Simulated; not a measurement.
# GaN (P6_3mc): H_i (bond centre, by N), q = −1

One charge state (−1) of a hydrogen interstitial in GaN (P6_3mc), run in a cell of 72 host atoms with 1 H put in.

Calculated with an electronic-structure code; plane-wave PAW DFT, r2SCAN; relaxation and single points of a defect supercell at fixed charge in a uniform background.

## (1) The structure

The cell holds 73 atoms: 36 Ga, 36 N and 1 H. Cell: a = 9.550 Å, b = 9.550 Å, c = 10.368 Å, α = 90.0°, β = 90.0°, γ = 120.0°. It derives from GaN (space group P6_3mc). Nearest the centre at fractional (0.500, 0.333, 0.469): H73 at 0.00 Å, Ga26 at 0.97 Å, N35 at 0.97 Å, N32 at 2.45 Å, Ga33 at 2.45 Å, N27 at 2.45 Å, N3 at 2.45 Å, Ga58 at 2.45 Å. The cell carries charge −1.

As a file:

```xyz
73
Lattice="9.5498 0.0000 0.0000 -4.7749 8.2704 0.0000 0.0000 0.0000 10.3677" Properties=species:S:1:pos:R:3 pbc="T T T"
Ga    1.5916    0.9189    2.5873
Ga    0.0000    1.8379    5.1792
N     1.5916    0.9189    4.5405
N     0.0000    1.8379    1.9486
Ga    1.5916    0.9189    7.7711
Ga    0.0000    1.8379   10.3630
N     1.5916    0.9189    9.7243
N     0.0000    1.8379    7.1324
Ga    0.0000    3.6757    2.5873
Ga   -1.5916    4.5947    5.1792
N     0.0000    3.6757    4.5405
N    -1.5916    4.5947    1.9486
Ga    0.0000    3.6757    7.7711
Ga   -1.5916    4.5947   10.3630
N     0.0000    3.6757    9.7243
N    -1.5916    4.5947    7.1324
Ga   -1.5916    6.4325    2.5873
Ga   -3.1833    7.3515    5.1792
N    -1.5916    6.4325    4.5405
N    -3.1833    7.3515    1.9486
Ga   -1.5916    6.4325    7.7711
Ga   -3.1833    7.3515   10.3630
N    -1.5916    6.4325    9.7243
N    -3.1833    7.3515    7.1324
Ga    4.7749    0.9189    2.5873
Ga    3.1833    1.8379    5.1792
N     4.7749    0.9189    4.5405
N     3.1833    1.8379    1.9486
Ga    4.7749    0.9189    7.7711
Ga    3.1833    1.8379   10.3630
N     4.7749    0.9189    9.7243
N     3.1833    1.8379    7.1324
Ga    3.1833    3.6757    2.5873
Ga    1.5916    4.5947    5.1792
N     3.1833    3.6757    4.5405
N     1.5916    4.5947    1.9486
Ga    3.1833    3.6757    7.7711
Ga    1.5916    4.5947   10.3630
N     3.1833    3.6757    9.7243
N     1.5916    4.5947    7.1324
Ga    1.5916    6.4325    2.5873
Ga    0.0000    7.3515    5.1792
N     1.5916    6.4325    4.5405
N     0.0000    7.3515    1.9486
Ga    1.5916    6.4325    7.7711
Ga    0.0000    7.3515   10.3630
N     1.5916    6.4325    9.7243
N     0.0000    7.3515    7.1324
Ga    7.9582    0.9189    2.5873
Ga    6.3665    1.8379    5.1792
N     7.9582    0.9189    4.5405
N     6.3665    1.8379    1.9486
Ga    7.9582    0.9189    7.7711
Ga    6.3665    1.8379   10.3630
N     7.9582    0.9189    9.7243
N     6.3665    1.8379    7.1324
Ga    6.3665    3.6757    2.5873
Ga    4.7749    4.5947    5.1792
N     6.3665    3.6757    4.5405
N     4.7749    4.5947    1.9486
Ga    6.3665    3.6757    7.7711
Ga    4.7749    4.5947   10.3630
N     6.3665    3.6757    9.7243
N     4.7749    4.5947    7.1324
Ga    4.7749    6.4325    2.5873
Ga    3.1833    7.3515    5.1792
N     4.7749    6.4325    4.5405
N     3.1833    7.3515    1.9486
Ga    4.7749    6.4325    7.7711
Ga    3.1833    7.3515   10.3630
N     4.7749    6.4325    9.7243
N     3.1833    7.3515    7.1324
H     3.1833    2.7568    4.8598
```

Screening for the image-charge correction: ε∞ = (5.83, 5.83, 6.02), ε0 = (10.10, 10.10, 11.19), computed on the host (DFPT, PBEsol, on the r2SCAN cell), and a cell off the functional's own equilibrium shifts the ionic part.

The cell's shortest repeat is 9.5 Å.

## (2) Geometry, r2SCAN

Each atom starts 0.05 Å or so off its site in a random direction: a symmetric start keeps its symmetry, and would miss off-centre moves and Jahn–Teller distortions. Forces are taken at one point at (¼, ¼, ¼). The cell holds 1 electron more than the neutral one, with a uniform background that keeps it neutral on the whole.

File qm1.relax/input.yaml:

```yaml
crystal:
  lattice:
    - [3.18327254, 0.0, 0.0]
    - [-1.59163627, 2.75679489, 0.0]
    - [0.0, 0.0, 5.18383161]
  atoms:
    - { symbol: Ga, position: [0.66666667, 0.33333333, 0.49910624] }
    - { symbol: Ga, position: [0.33333333, 0.66666667, 0.99910624] }
    - { symbol: "N", position: [0.66666667, 0.33333333, 0.87589376] }
    - { symbol: "N", position: [0.33333333, 0.66666667, 0.37589376] }
  supercell: [3, 3, 2]
  defects: [{ interstitial: { symbol: H, position: [0.5, 0.333333, 0.46875] } }]
total_charge: -1
basis:
  ecutwfc: 500
  xc_grid: 2
hamiltonian:
  xc: r2scan
  pseudopotentials: { kind: paw, paw: { folder: soft_1 } }
kpoints:
  mp_grid: { grid: [1, 1, 1], shift: [0.25, 0.25, 0.25] }
scf:
  occupations: { method: fixed }
  max_iter: 100
output:
  forces: true
  charged_corrections: { epsilon: [5.83, 5.83, 6.02], static_epsilon: [10.1, 10.1, 11.19] }
relax:
  f_tol: 0.02
  max_steps: 80
  random_displacement: { amplitude: 0.05, seed: 2652 }
checkpoint:
  write: "../qm1.relax.run"
  compress: false
  write_wavefunctions: true
  write_every: 100000
```

Launch:

```sh
$ dft run input.yaml --threads 4 --pin off --max-ram 15073MiB --backend cpu --events-out ev --progress --plain --runs-dir out
```

Numbers of over 12 decimals in the logs are rounded to 6 here.

The log of the run:

```text
[... repeated set-up lines and file paths are left out, and long positions are rounded to six places ...]
Engine: dft, aarch64-unknown-linux-gnu
Pseudopotentials: kind: paw
Pseudopotential: Ga, paw, valence charge 13, recommended cutoff 500 eV (meta_gga), soft_1/Ga.paw
Pseudopotential: N, paw, valence charge 5, recommended cutoff 500 eV (meta_gga), soft_1/N.paw
Pseudopotential: H, paw, valence charge 1, recommended cutoff 500 eV (meta_gga), soft_1/H.paw
Functional definition: r2SCAN
  parameter k0 = 0.174
  parameter k1 = 0.065
  parameter a1 = 4.9479
  exchange = r2scan_x(k0 = k0, k1 = k1, a1 = a1)
  correlation = r2scan_c
Crystal: 73 atoms, lattice volume = 818.845 Å³
Basis set: ecut = 500 eV, 20899 PW (Γ), exchange–correlation on 144×144×160 points (8 copies of the dense FFT grid, shifted against one another)
Bands: 398, of which v1, the nominal top of the filled ones, is band 325 counted from 1 (324 counted from 0)
Symmetry: 1 space group operations
k-points: 1
Non-local potential: Ga, projectors of the file, l = 0: 2, l = 1: 2, l = 2: 3, l = 3: 1
Non-local potential: N, projectors of the file, l = 0: 2, l = 1: 2, l = 2: 1
Non-local potential: H, projectors of the file, l = 0: 2, l = 1: 1
PAW form: soft (Blöchl's): semilocal exchange-correlation on the pseudo side does not see the compensation charge
PAW frozen core: Ga, regenerated for the run's functional (the file was generated under x = pbe(κ = 0.804, μ = 0.219515), c = pbe(β = 0.066725))
PAW frozen core: N, regenerated for the run's functional (the file was generated under x = pbe(κ = 0.804, μ = 0.219515), c = pbe(β = 0.066725))
PAW one-centre angular grid: Ga, 590 points (default); XC on 160 Gauss nodes
PAW one-centre angular grid: N, 302 points (default); XC on 160 Gauss nodes
PAW one-centre angular grid: H, 302 points (default); XC on 160 Gauss nodes
Initial density: superposition of atomic densities (chi_scale 0.1, normalization cell, long waves kept (reshape's long-wave potential 0.05 eV rms))
Initial wavefunctions: pseudopotential atomic-orbital guess
Functional: x = r2scan, c = r2scan; τ floored in thin density (d = 2e-4 eV/Å³)
SCF iter   1: F=—  HF=-150358.291385 eV  |F-HF|=—  |Δ(HF+E_count)|=         —  Δρ=1.12e-1  dr2=8.63e1  dr2_τ=1.06e1  ethr=3.10e-3  ⟨swp⟩=4.0  Hψ=1351  notcnv=0  defer=70
preconditioner: auto → Resta (q_TF=auto, 2.625 Å⁻¹)  ε∞=4.4  [insulator: Δε(μ)=0.678 eV  Ē_g=17.829 eV  n_scr=236 (ndim 8)  ℏωp=33.1 eV  f_vac=0.000  ε∞_Penn≈4.4]
SCF iter   2: F=—  HF=-150341.185646 eV  |F-HF|=—  |Δ(HF+E_count)|=    1.71e1  Δρ=5.00e-2  dr2=1.15e1  dr2_τ=1.34e0  ethr=3.10e-3  ⟨swp⟩=3.0  Hψ=767  notcnv=0  defer=71
SCF iter   3: F=—  HF=-150342.758132 eV  |F-HF|=—  |Δ(HF+E_count)|=    1.57e0  Δρ=1.78e-2  dr2=1.93e0  dr2_τ=1.28e-1  ethr=1.77e-3  ⟨swp⟩=2.0  Hψ=444  notcnv=0  defer=69
SCF iter   4: F=—  HF=-150342.717596 eV  |F-HF|=—  |Δ(HF+E_count)|=   4.05e-2  Δρ=4.29e-3  dr2=1.99e-1  dr2_τ=1.45e-2  ethr=2.97e-4  ⟨swp⟩=3.0  Hψ=660  notcnv=0  defer=71
SCF iter   5: F=—  HF=-150342.719273 eV  |F-HF|=—  |Δ(HF+E_count)|=   1.68e-3  Δρ=2.54e-3  dr2=5.37e-2  dr2_τ=3.18e-3  ethr=3.07e-5  ⟨swp⟩=3.0  Hψ=660  notcnv=0  defer=71
SCF iter   6: F=—  HF=-150342.723403 eV  |F-HF|=—  |Δ(HF+E_count)|=   4.13e-3  Δρ=1.12e-3  dr2=7.92e-3  dr2_τ=3.50e-4  ethr=8.26e-6  ⟨swp⟩=2.0  Hψ=761  notcnv=0  defer=71
SCF iter   7: F=—  HF=-150342.722958 eV  |F-HF|=—  |Δ(HF+E_count)|=   4.46e-4  Δρ=2.73e-4  dr2=8.47e-4  dr2_τ=1.80e-5  ethr=1.22e-6  ⟨swp⟩=2.0  Hψ=658  notcnv=0  defer=71
SCF iter   8: F=—  HF=-150342.722959 eV  |F-HF|=—  |Δ(HF+E_count)|=   1.21e-6  Δρ=6.53e-5  dr2=3.04e-5  dr2_τ=1.66e-6  ethr=1.30e-7  ⟨swp⟩=2.0  Hψ=656  notcnv=0  defer=71
SCF iter   9: F=-150342.722962 eV  HF=-150342.722968 eV  |F-HF|=5.91e-6  |Δ(HF+E_count)|=   8.60e-6  Δρ=3.59e-5  dr2=9.70e-6  dr2_τ=1.15e-6  ethr=1.54e-9  ⟨swp⟩=5.0  Hψ=1378  notcnv=0
SCF 1 converged in 9 iterations: F = -150342.722962 eV  dr2 = 9.70e-6
  greatest PAW one-centre occupation: 0.995 electrons in one spin orbital (limit 2), on the Ga atom at site 25 (counted from 0), in its partial waves of l = 2
relax step   1: F+E_penalty+E_count = -150342.72296180 eV  Δ(F+E_penalty+E_count) = +0.000e0 eV  max|allowed force component| = 2.705e1 eV/Å  Δτ_max = 0.0000 Å  (9 SCF iters, dr2 threshold 1.00e-5 eV, accepted)
[... the SCF cycles and remarks between the steps are left out from here to the last step ...]
relax step   2: F+E_penalty+E_count = -150348.04811664 eV  Δ(F+E_penalty+E_count) = -5.325e0 eV  max|allowed force component| = 1.141e1 eV/Å  Δτ_max = 0.1204 Å  (8 SCF iters, dr2 threshold 1.00e-4 eV, accepted)
relax step   3: F+E_penalty+E_count = -150350.00231386 eV  Δ(F+E_penalty+E_count) = -1.954e0 eV  max|allowed force component| = 5.750e0 eV/Å  Δτ_max = 0.2000 Å  (7 SCF iters, dr2 threshold 1.00e-4 eV, accepted)
relax step   4: F+E_penalty+E_count = -150351.05767444 eV  Δ(F+E_penalty+E_count) = -1.055e0 eV  max|allowed force component| = 1.737e0 eV/Å  Δτ_max = 0.1948 Å  (6 SCF iters, dr2 threshold 1.00e-4 eV, accepted)
relax step   5: F+E_penalty+E_count = -150351.36265517 eV  Δ(F+E_penalty+E_count) = -3.050e-1 eV  max|allowed force component| = 9.434e-1 eV/Å  Δτ_max = 0.2000 Å  (6 SCF iters, dr2 threshold 1.00e-4 eV, accepted)
relax step   6: F+E_penalty+E_count = -150351.39513261 eV  Δ(F+E_penalty+E_count) = -3.248e-2 eV  max|allowed force component| = 1.097e0 eV/Å  Δτ_max = 0.1487 Å  (5 SCF iters, dr2 threshold 8.13e-5 eV, accepted)
relax step   7: F+E_penalty+E_count = -150351.45795850 eV  Δ(F+E_penalty+E_count) = -6.283e-2 eV  max|allowed force component| = 1.833e-1 eV/Å  Δτ_max = 0.0572 Å  (5 SCF iters, dr2 threshold 1.00e-4 eV, accepted)
relax step   8: F+E_penalty+E_count = -150351.44710097 eV  Δ(F+E_penalty+E_count) = +1.086e-2 eV  max|allowed force component| = 7.726e-1 eV/Å  Δτ_max = 0.0795 Å  (7 SCF iters, dr2 threshold 2.10e-6 eV, rejected (line search))
relax step   9: F+E_penalty+E_count = -150351.47350959 eV  Δ(F+E_penalty+E_count) = -1.555e-2 eV  max|allowed force component| = 2.252e-1 eV/Å  Δτ_max = 0.0387 Å  (8 SCF iters, accepted)
relax step  10: F+E_penalty+E_count = -150351.48333392 eV  Δ(F+E_penalty+E_count) = -9.824e-3 eV  max|allowed force component| = 2.983e-1 eV/Å  Δτ_max = 0.0365 Å  (6 SCF iters, dr2 threshold 3.17e-6 eV, accepted)
relax step  11: F+E_penalty+E_count = -150351.49036965 eV  Δ(F+E_penalty+E_count) = -7.036e-3 eV  max|allowed force component| = 2.452e-1 eV/Å  Δτ_max = 0.0360 Å  (4 SCF iters, dr2 threshold 8.90e-5 eV, accepted)
relax step  12: F+E_penalty+E_count = -150351.49213188 eV  Δ(F+E_penalty+E_count) = -1.762e-3 eV  max|allowed force component| = 1.116e-1 eV/Å  Δτ_max = 0.0885 Å  (5 SCF iters, dr2 threshold 4.06e-5 eV, accepted)
relax step  13: F+E_penalty+E_count = -150351.49865482 eV  Δ(F+E_penalty+E_count) = -6.523e-3 eV  max|allowed force component| = 1.056e-1 eV/Å  Δτ_max = 0.0251 Å  (6 SCF iters, dr2 threshold 2.58e-6 eV, accepted)
relax step  14: F+E_penalty+E_count = -150351.49913101 eV  Δ(F+E_penalty+E_count) = -4.762e-4 eV  max|allowed force component| = 8.816e-2 eV/Å  Δτ_max = 0.0130 Å  (5 SCF iters, dr2 threshold 2.31e-6 eV, accepted)
relax step  15: F+E_penalty+E_count = -150351.49903522 eV  Δ(F+E_penalty+E_count) = +9.579e-5 eV  max|allowed force component| = 7.181e-2 eV/Å  Δτ_max = 0.0097 Å  (4 SCF iters, dr2 threshold 5.42e-6 eV, rejected (line search))
relax step  16: F+E_penalty+E_count = -150351.49913125 eV  Δ(F+E_penalty+E_count) = -2.415e-7 eV  max|allowed force component| = 8.807e-2 eV/Å  Δτ_max = 0.0000 Å  (6 SCF iters, accepted)
relax step  17: F+E_penalty+E_count = -150351.49903923 eV  Δ(F+E_penalty+E_count) = +9.203e-5 eV  max|allowed force component| = 7.163e-2 eV/Å  Δτ_max = 0.0098 Å  (4 SCF iters, dr2 threshold 5.40e-6 eV, rejected (line search))
SCF iter   1: F=—  HF=-150351.498560 eV  |F-HF|=—  |Δ(HF+E_count)|=         —  Δρ=4.50e-4  dr2=7.11e-4  dr2_τ=1.48e-3  ethr=9.76e-7  ⟨swp⟩=5.0  Hψ=900  notcnv=0  defer=71
SCF iter   2: F=—  HF=-150351.499082 eV  |F-HF|=—  |Δ(HF+E_count)|=   5.22e-4  Δρ=2.29e-4  dr2=1.56e-4  dr2_τ=6.65e-6  ethr=1.09e-7  ⟨swp⟩=2.0  Hψ=759  notcnv=0  defer=68
SCF iter   3: F=—  HF=-150351.499080 eV  |F-HF|=—  |Δ(HF+E_count)|=   2.18e-6  Δρ=4.53e-5  dr2=1.13e-5  dr2_τ=1.22e-6  ethr=2.39e-8  ⟨swp⟩=2.0  Hψ=656  notcnv=0  defer=67
SCF iter   4: F=—  HF=-150351.499607 eV  |F-HF|=—  |Δ(HF+E_count)|=   5.27e-4  Δρ=1.71e-5  dr2=1.84e-6  dr2_τ=1.92e-7  ethr=1.73e-9  ⟨swp⟩=3.0  Hψ=657  notcnv=0  defer=67
SCF iter   5: F=—  HF=-150351.499607 eV  |F-HF|=—  |Δ(HF+E_count)|=   9.39e-8  Δρ=6.53e-6  dr2=3.08e-7  dr2_τ=1.17e-8  ethr=2.83e-10  ⟨swp⟩=2.0  Hψ=656  notcnv=0  defer=67
SCF iter   6: F=-150351.499607 eV  HF=-150351.499607 eV  |F-HF|=1.74e-8  |Δ(HF+E_count)|=   6.29e-8  Δρ=2.39e-6  dr2=4.21e-8  dr2_τ=3.69e-9  ethr=1.54e-11  ⟨swp⟩=4.0  Hψ=1220  notcnv=0
SCF 18 converged in 6 iterations: F = -150351.499607 eV  dr2 = 4.21e-8
relax step  18: F+E_penalty+E_count = -150351.49960696 eV  Δ(F+E_penalty+E_count) = -4.757e-4 eV  max|allowed force component| = 6.503e-3 eV/Å  Δτ_max = 0.0049 Å  (6 SCF iters, accepted)
NSCF: frozen V_eff on 1 k-points
the band table was solved once a step of the walk had ended and its energy, with any forces and stress, was formed, with the checks that follow a solve (1510 applications of the Hamiltonian). They found nothing against the state; [...]
iter 1 solved again at ethr=6.47e-12 eV; its pass at ethr=3.10e-3 eV (dr2=4.21e-8 eV) is discarded
SCF iter   1: F=—  HF=-150351.499607 eV  |F-HF|=—  |Δ(HF+E_count)|=         —  Δρ=2.39e-6  dr2=4.21e-8  dr2_τ=3.70e-9  ethr=6.47e-12  ⟨swp⟩=1.0  Hψ=1105  notcnv=0
SCF iter   2: F=-150351.499607 eV  HF=-150351.499607 eV  |F-HF|=5.06e-9  |Δ(HF+E_count)|=  6.69e-10  Δρ=1.01e-6  dr2=9.51e-9  dr2_τ=6.97e-10  ethr=6.47e-12  ⟨swp⟩=4.0  Hψ=1193  notcnv=0
SCF 19 converged in 2 iterations: F = -150351.499607 eV  dr2 = 9.51e-9
NSCF: frozen V_eff on 1 k-points
the band table was solved once a step of the walk had ended and its energy, with any forces and stress, was formed, with the checks that follow a solve (1116 applications of the Hamiltonian). They found nothing against the state; [...]
SCF converged after 2 iterations
Free energy (F): -150351.499607 eV
Harris-Foulkes:  -150351.499607 eV  (|F-HF|=5.06e-9)
Internal energy: -150351.499607 eV  (E = F + TS)
E sigma→0 (E₀):  -150351.499607 eV
Fermi energy:    12.324325 eV
--- Per-component energies (eV) ---
  E_band       = -523.870311
  E_kinetic    = 8700.983872
  E_local      = -51024.442447  (includes V_loc(G=0)·N_el)
  E_nonlocal   = -1909.725313
  E_hartree    = 32388.187813
  E_xc         = -4196.644583
  E_vxc        = -5077.837278  (∫ρ·V_xc dr)
  E_paw        = -77086.617962  (= ΣΔE_a)
  E_vpaw       = -16266.236301  (= ΣTr[D̂ρ^β])
  E_aug_tail   = 0.000838  (compensation charges beyond the density's cutoff)
  E_vtau       = 277.011585  (kinetic-family band-sum trace: ∫τ·v_τ [+ j·A + Jᵃ·Aᵃ] dr)
  E_ewald      = -57198.667139
  E_core_change = -24.574685  (= ΣΔE_core)
  E_smearing   = -0.000000  (= −TS)
  E_closure    = 0.000000  (closes the sum)
  E_deformation_potential = -18.131175  (in the stress; not in F)
  Σ components = -150351.499607   (vs F -150351.499607, Δ=0.00e0)
--- Forces (eV/Å), atoms counted from 1 ---
  atom   1  Ga    -0.00279176     0.00040187    -0.00003058
  atom   2  Ga     0.00082627     0.00000117    -0.00063768
  atom   3  N      0.00054628    -0.00544250    -0.00078497
  [... 22 atoms left out ...]
  atom  26  Ga     0.00097672     0.00631201    -0.00423852
  atom  27  N     -0.00245248    -0.00368942     0.00002530
  atom  28  N      0.00015634    -0.00192800     0.00470076
  [... 3 atoms left out ...]
  atom  32  N      0.00004433     0.00009202     0.00082343
  atom  33  Ga     0.00101531     0.00239877     0.00041607
  atom  34  Ga    -0.00052359     0.00266533    -0.00197360
  atom  35  N      0.00325691    -0.00647351     0.00270086
  [... 22 atoms left out ...]
  atom  58  Ga    -0.00136554     0.00214378    -0.00417106
  [... 14 atoms left out ...]
  atom  73  H     -0.00406503     0.00024536    -0.00580155
  max |Σ_I F_I| component: 2.12e-3 eV/Å
--- Charged-cell corrections in eV (Makov–Payne, q = -1.000 e, ε = [10.100, 10.100, 11.190]) ---
  F (periodic)     = -150351.499607  (uncorrected; the corrections below are reported, never added to it)
  E_corr1          = +0.209877  (monopole, q²α_M/2ε̄L, of the cell on which ε is isotropic)
  F Makov-Payne    = -150351.289730  (F + E_corr1; no measured alignment; for a localised charge, not one spread in a band: unchecked)
  no potential alignment in this run, which stands beside a crystal: run the host's input off dft write-host-input, and read the two finished runs by dft place-levels (neither reads a slab, a wire or a sheet, whose cell leaves a vacuum)
--- Band table (eV) ---
  k-point 0: bands = ["-7.2513", "-7.0728", "-6.9555", "-6.8731", [... 390 left out ...] "18.7592", "18.8442", "18.9186", "19.0873"]
--- Relaxed structure (18 steps of the walk, 15 accepted, 0 SCFs on fresh bases) ---
  F+E_penalty+E_count = -150351.49960696 eV   max|allowed force component| = 6.503e-3 eV/Å
  atoms:
    - { symbol: Ga, position: [0.225453, 0.112409, 0.253425] }
    - { symbol: Ga, position: [0.114601, 0.221028, 0.500181] }
    - { symbol: N, position: [0.218472, 0.105156, 0.439632] }
    [... 22 atoms left out ...]
    - { symbol: Ga, position: [0.442993, 0.216989, 0.518473] }
    - { symbol: N, position: [0.552613, 0.104229, 0.439660] }
    - { symbol: N, position: [0.447242, 0.227079, 0.188116] }
    [... 3 atoms left out ...]
    - { symbol: N, position: [0.433928, 0.201047, 0.710086] }
    - { symbol: Ga, position: [0.561772, 0.456639, 0.230821] }
    - { symbol: Ga, position: [0.445762, 0.564547, 0.498092] }
    - { symbol: N, position: [0.594872, 0.525732, 0.403431] }
    [... 22 atoms left out ...]
    - { symbol: Ga, position: [0.782574, 0.562391, 0.498504] }
    [... 14 atoms left out ...]
    - { symbol: H, position: [0.536130, 0.406001, 0.443199] }
```

Elapsed: 7.6 min, on 4 threads of Arm Neoverse V2, shared host; peak memory 2.8 GiB.

The steps of the relaxation:

| step | energy less that of the first step (eV) | largest force component (eV/Å) |
| --- | --- | --- |
| 1 | 0.0000 | 27.0467 |
| 2 | -5.3252 | 11.4102 |
| 3 | -7.2794 | 5.7500 |
| 4 | -8.3347 | 1.7373 |
| 5 | -8.6397 | 0.9434 |
| 6 | -8.6722 | 1.0969 |
| 7 | -8.7350 | 0.1833 |
| 8 | -8.7241 | 0.7726 |
| 9 | -8.7505 | 0.2252 |
| 10 | -8.7604 | 0.2983 |
| 11 | -8.7674 | 0.2452 |
| 12 | -8.7692 | 0.1116 |
| 13 | -8.7757 | 0.1056 |
| 14 | -8.7762 | 0.0882 |
| 15 | -8.7761 | 0.0718 |
| 16 | -8.7762 | 0.0881 |
| 17 | -8.7761 | 0.0716 |
| 18 | -8.7766 | 0.0065 |

Relaxation steps 8, 15, 17 were tried and not accepted.

The atoms that moved most (Å, from the sites as typed, ahead of the random displacement, the mean shift of all atoms taken out):

| atom | dx | dy | dz | length |
| --- | --- | --- | --- | --- |
| N35 | -0.012 | 0.668 | -0.358 | 0.758 |
| H73 | -0.002 | 0.596 | -0.265 | 0.653 |
| N32 | 0.001 | -0.180 | 0.229 | 0.291 |
| Ga33 | 0.002 | 0.096 | -0.195 | 0.217 |
| Ga26 | 0.012 | -0.048 | 0.196 | 0.202 |
| Ga37 | 0.003 | -0.107 | -0.077 | 0.132 |
| Ga29 | 0.035 | -0.084 | 0.079 | 0.121 |
| Ga5 | -0.032 | -0.082 | 0.078 | 0.118 |

The largest force component ends at 0.0065 eV/Å, within the tolerance of 0.02 eV/Å. The energy fell by 8.78 eV, counted from the randomly displaced start.

Neighbours of H73 at the end:

```csv
atom,distance (Å)
N35,1.073
Ga26,1.747
Ga58,2.141
Ga34,2.161
Ga33,2.241
N3,2.957
N27,2.964
N28,3.030
```

[end of part 1 of 2]

[Logs are printed without paths, hosts, clocks, repeated set-up lines and the standing remarks that a program may print on its own settings, such as how far it seeks lower states.]

[Hosts, paths, dates, database ids (printed as entryN), source tags and the programs' standing remarks are cut or masked in the printed files.]

[A defect's name tells the site on which it was built; relaxed atoms can leave that site.]

[For some hosts the program warned that the k-mesh of the response run may be too coarse for force constants and the static dielectric constant; such warnings are not shown here.]
